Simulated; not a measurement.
# CsPbCl3: what the settings do to the optical spectrum, part 2 of 2

How far do the settings move the optical read-outs of CsPbCl3?

DFT, PBEsol, plane-wave PAW, default files, scalar-relativistic, independent-particle optical response without local fields.

So far, electronic dielectric constant ε∞, mean over x, y and z (by symmetry where fewer were run): step 2 (spectrum) 4.45.

## (6) Scissors of 1.6 eV

The input, input.yaml:

```yaml
crystal:
  lattice:
    - [5.605, 0.0, 0.0]
    - [0.0, 5.605, 0.0]
    - [0.0, 0.0, 5.605]
  atoms:
    - { symbol: Pb, position: [0.5, 0.5, 0.5] }
    - { symbol: Cs, position: [0.0, 0.0, 0.0] }
    - { symbol: Cl, position: [0.5, 0.0, 0.5] }
    - { symbol: Cl, position: [0.0, 0.5, 0.5] }
    - { symbol: Cl, position: [0.5, 0.5, 0.0] }
kpoints:
  mp_grid: { grid: [5, 5, 5] }
scf:
  occupations: { method: fixed }
hamiltonian:
  xc: pbesol
  pseudopotentials: { kind: paw }
output:
  optics:
    e_range: [0, 14]
    de: 0.05
    sigma: 0.1
    scissors: 1.6
    nscf_kmesh: { grid: [4, 4, 4] }
    bands: { spectra_wanted_up_to: 14 }
```

Command:

```sh
dft run input.yaml --threads 4 --pin off --max-ram 8192MiB --backend cpu --events-out ev --progress --plain --runs-dir out
```

Numbers of over 12 decimals in the logs are rounded to 6 here.

The log of the run:

```text
[...]
Crystal: 5 atoms, lattice volume = 176.087 Å³
Basis set: ecut = 420 eV, 3407 PW (Γ)
Bands: 27, of which v1, the nominal top of the filled ones, is band 22 counted from 1 (21 counted from 0)
[...]
k-points: 10 of 125
[...]
SCF 1 converged in 9 iterations: F = -20530.632134 eV  dr2 = 8.90e-13
[...]
SCF converged after 9 iterations
Free energy (F): -20530.632134 eV
[...]
Fermi energy:    3.395484 eV
[...]
(head of the table of spectra)
# eps_inf(xx yy zz) = 3.694555 3.694555 3.694555
# eps_inf_bands = all
# eps_inf_summed_bands(xx yy zz) = 3.627257 3.627257 3.627257
# eps_inf_completed(xx yy zz) = 3.694555 3.694555 3.694555
# k_sum = mesh_cells
# eps2_relative_error = 0.0028
# eps_inf_relative_error = 0.0044
# f_sum_n_eff(xx yy zz) = 31.528720 31.528720 31.528720 of n_electrons = 44.000000
# f_sum_n_eff_momentum_only(xx yy zz) = 34.303603 34.303603 34.303603
# n_bands = 65
# n_bands_set_by = photon_energy
# valid_up_to_ev = 18.388190
# evaluated_top_ev = 41.950000
# all_electron_strengths = true
# band_completion = completed
# lanczos_steps = 7
# wanted_up_to_ev = 14.000000
# change_inside_cells = 0.0003 (estimated)
```

The job ended after 31 s (4 threads of Intel Xeon at 2.50GHz (Skylake/Cascade Lake), shared host; peak memory 0.98 GiB; 1.9 min of CPU time).

Read-outs, printed or worked out from the files:

| Item | Value |
| --- | --- |
| electronic dielectric constant ε∞, mean over x, y and z (by symmetry where fewer were run) | 3.695 |
| absorption onset, first axis (α over 10⁴ cm⁻¹, or the direct gap if that lies higher) | 3.402 eV |
| main peak of Im epsilon, first axis | 9.484 eV |
| photocurrent from vertical transitions in a film 500 nm thick on a perfect mirror (two passes), AM1.5G, no front reflection, all carriers collected | 0.5737 mA/cm² |
| least direct gap on the mesh | 3.402 eV |
| bands summed | 65 |
| spectra valid up to | 18.39 eV |
| electrons in the f-sum | 31.53 |

The Im ε has structure finer than the step of the table below, so its rows give means over 0.25 eV, whole bins alone (the curve runs from 0 to 14 eV). Peaks (eV: height): base run 4.600: 3.85, 7.100: 2.58, 7.900: 4.17, 10.850: 3.75, 12.050: 2.46, 13.250: 3.47, 13.750: 3.53; scissors of 1.6 eV 6.200: 3.85, 8.700: 2.58, 9.500: 4.17, 12.450: 3.75, 13.650: 2.46.

The runs together. The Im ε by photon energy; means over each step:

```
photon energy (eV)  base run  scissors of 1.6 eV
              1.50    2.0e-4                   0
              1.75     0.109                   0
              2.00     0.591                   0
              2.25     0.931                   0
              2.50      1.24                   0
              2.75      1.62                   0
              3.00      2.22                   0
              3.25      3.25              0.0206
              3.50      3.39               0.393
              3.75      3.24               0.809
              4.00      3.27                1.11
              4.25      3.52                1.45
              4.50      3.73                1.93
              4.75      3.56                2.85
              5.00      3.46                3.45
              5.25      3.58                3.29
              5.50      2.86                3.22
              5.75      2.48                3.42
              6.00      2.49                3.63
              6.25      2.59                3.72
              6.50      2.21                3.39
              6.75      1.74                3.66
              7.00      2.39                3.14
              7.25      2.27                2.57
              7.50      2.10                2.47
              7.75      3.34                2.54
              8.00      3.78                2.49
              8.25      3.15                1.77
              8.50      2.60                2.10
              8.75      2.24                2.45
              9.00      2.11                2.07
              9.25      1.64                2.63
              9.50      1.42                3.97
              9.75      1.79                3.28
             10.00      1.75                2.94
             10.25      1.78                2.24
             10.50      2.48                2.24
             10.75      3.47                1.82
             11.00      3.11                1.42
             11.25      2.01                1.63
             11.50      1.94                1.82
             11.75      2.09                1.69
             12.00      2.35                2.12
             12.25      2.01                3.13
             12.50      2.19                3.53
             12.75      2.43                2.31
             13.00      2.58                1.91
             13.25      3.21                2.02
             13.50      2.80                2.25
             13.75      3.30                2.21
```

ε∞ goes from 4.45 to 3.69, the least direct gap goes from 1.80 to 3.40 eV, the onset goes from 1.84 to 3.40 eV and the main peak goes from 7.88 to 9.48 eV, at 1.4 times the base run's time.

## (7) Scissors of 2 eV

input.yaml, as its differences from that of step 6:

```diff
@@ -23,3 +23,3 @@
     sigma: 0.1
-    scissors: 1.6
+    scissors: 2.0
     nscf_kmesh: { grid: [4, 4, 4] }
```

The log of the run:

```text
[...]
Crystal: 5 atoms, lattice volume = 176.087 Å³
Basis set: ecut = 420 eV, 3407 PW (Γ)
Bands: 27, of which v1, the nominal top of the filled ones, is band 22 counted from 1 (21 counted from 0)
[...]
k-points: 10 of 125
[...]
SCF 1 converged in 9 iterations: F = -20530.632134 eV  dr2 = 8.90e-13
[...]
SCF converged after 9 iterations
Free energy (F): -20530.632134 eV
[...]
Fermi energy:    3.395484 eV
[...]
(head of the table of spectra)
# eps_inf(xx yy zz) = 3.562788 3.562788 3.562788
# eps_inf_bands = all
# eps_inf_summed_bands(xx yy zz) = 3.494396 3.494396 3.494396
# eps_inf_completed(xx yy zz) = 3.562788 3.562788 3.562788
# k_sum = mesh_cells
# eps2_relative_error = 0.0028
# eps_inf_relative_error = 0.0044
# f_sum_n_eff(xx yy zz) = 31.358841 31.358841 31.358841 of n_electrons = 44.000000
# f_sum_n_eff_momentum_only(xx yy zz) = 34.101524 34.101524 34.101524
# n_bands = 64
# n_bands_set_by = photon_energy
# valid_up_to_ev = 18.788190
# evaluated_top_ev = 42.200000
# all_electron_strengths = true
# band_completion = completed
# lanczos_steps = 7
# wanted_up_to_ev = 14.000000
# change_inside_cells = 0.0003 (estimated)
```

Elapsed: 33 s, on 4 threads; peak memory 0.97 GiB; 1.9 min of CPU time.

Read-outs, printed or worked out from the files:

* electronic dielectric constant ε∞, mean over x, y and z (by symmetry where fewer were run): 3.563
* absorption onset, first axis (α over 10⁴ cm⁻¹, or the direct gap if that lies higher): 3.802 eV
* main peak of Im epsilon, first axis: 9.884 eV
* least direct gap on the mesh: 3.802 eV
* bands summed: 64
* spectra valid up to: 18.79 eV
* electrons in the f-sum: 31.36

The Im ε has structure finer than the step of the table below, so its rows give means over 0.5 eV, whole bins alone (the curve runs from 0 to 14 eV). Peaks (eV: height): base run 4.60: 3.85, 7.10: 2.58, 7.90: 4.17, 10.85: 3.75, 12.05: 2.46, 13.25: 3.47, 13.75: 3.53; scissors of 2 eV 6.60: 3.85, 9.10: 2.58, 9.90: 4.17, 12.85: 3.75.

The runs together. The Im ε by photon energy; means over each step:

```
photon energy (eV)  base run  scissors of 2 eV
               1.0         0                 0
               1.5   0.00497                 0
               2.0     0.559                 0
               2.5      1.25                 0
               3.0      2.30                 0
               3.5      3.38           0.00496
               4.0      3.31             0.558
               4.5      3.68              1.25
               5.0      3.52              2.30
               5.5      2.91              3.38
               6.0      2.50              3.31
               6.5      2.17              3.68
               7.0      2.25              3.52
               7.5      2.28              2.91
               8.0      3.65              2.50
               8.5      2.64              2.18
               9.0      2.07              2.25
               9.5      1.51              2.28
              10.0      1.76              3.65
              10.5      2.53              2.64
              11.0      3.00              2.07
              11.5      1.95              1.51
              12.0      2.24              1.76
              12.5      2.19              2.53
              13.0      2.67              3.00
              13.5      3.04              1.95
```

ε∞ goes from 4.45 to 3.56, the least direct gap goes from 1.80 to 3.80 eV, the onset goes from 1.84 to 3.80 eV and the main peak goes from 7.88 to 9.88 eV, at 1.4 times the base run's time.

## (8) Runs side by side

Times are for 4 threads of Intel Xeon at 2.50GHz (Skylake/Cascade Lake), shared host. Results by setting:

```
no.                 run  least direct gap on the mesh (eV)  absorption onset, first axis (α over 10⁴ cm⁻¹, or the direct gap if that lies higher) (eV)  electronic dielectric constant ε∞, mean over x, y and z (by symmetry where fewer were run)  main peak of Im epsilon, first axis (eV)  time  memory (GiB)
  1            spectrum                              1.802                                                                                       1.838                                                                                       4.450                                     7.884  23 s           1.0
  2  scissors of 0.4 eV                              2.202                                                                                       2.221                                                                                       4.213                                     8.284  27 s           1.0
  3  scissors of 0.8 eV                              2.602                                                                                       2.608                                                                                       4.015                                     8.684  22 s           1.1
  4  scissors of 1.2 eV                              3.002                                                                                       3.002                                                                                       3.844                                     9.084  30 s          0.99
  5  scissors of 1.6 eV                              3.402                                                                                       3.402                                                                                       3.695                                     9.484  31 s          0.98
  6    scissors of 2 eV                              3.802                                                                                       3.802                                                                                       3.563                                     9.884  33 s          0.97
```

## (9) What came out

```
electronic dielectric constant ε∞, mean over x, y and z (by symmetry where fewer were run) (independent particles)                                  : 4.45
absorption onset, first axis (α over 10⁴ cm⁻¹, or the direct gap if that lies higher)                                                               : 1.84 eV
main peak of Im epsilon, first axis                                                                                                                 : 7.88 eV
photocurrent from vertical transitions in a film 500 nm thick on a perfect mirror (two passes), AM1.5G, no front reflection, all carriers collected : 18.2 mA/cm²
```

**Reading.** ε∞ moves most in “scissors of 2 eV” (-20 %), “scissors of 1.6 eV” (-17 %) and “scissors of 1.2 eV” (-14 %). The absorption coefficient passes 10⁴ cm⁻¹ at 1.84 eV, inside the visible range. Across the runs of step 8 the least direct gap on the mesh runs from 1.80 eV (spectrum) to 3.80 eV (scissors of 2 eV). Excitons and phonon-assisted transitions are missing, and so are local fields; PBEsol gaps are as a rule too small, which pulls the onset down and ε∞ up, while the missing spin-orbit coupling works the other way with such heavy atoms. In the base run ε includes the program's bounded estimate of what the bands above those summed add. Spin-orbit coupling is left out although heavy atoms are present.

[Logs are printed without paths, hosts, clocks, repeated set-up lines and the standing remarks that a program may print on its own settings, such as how far it seeks lower states.]

[Hosts, paths, dates, database ids (printed as entryN), source tags and the programs' standing remarks are cut or masked in the printed files.]
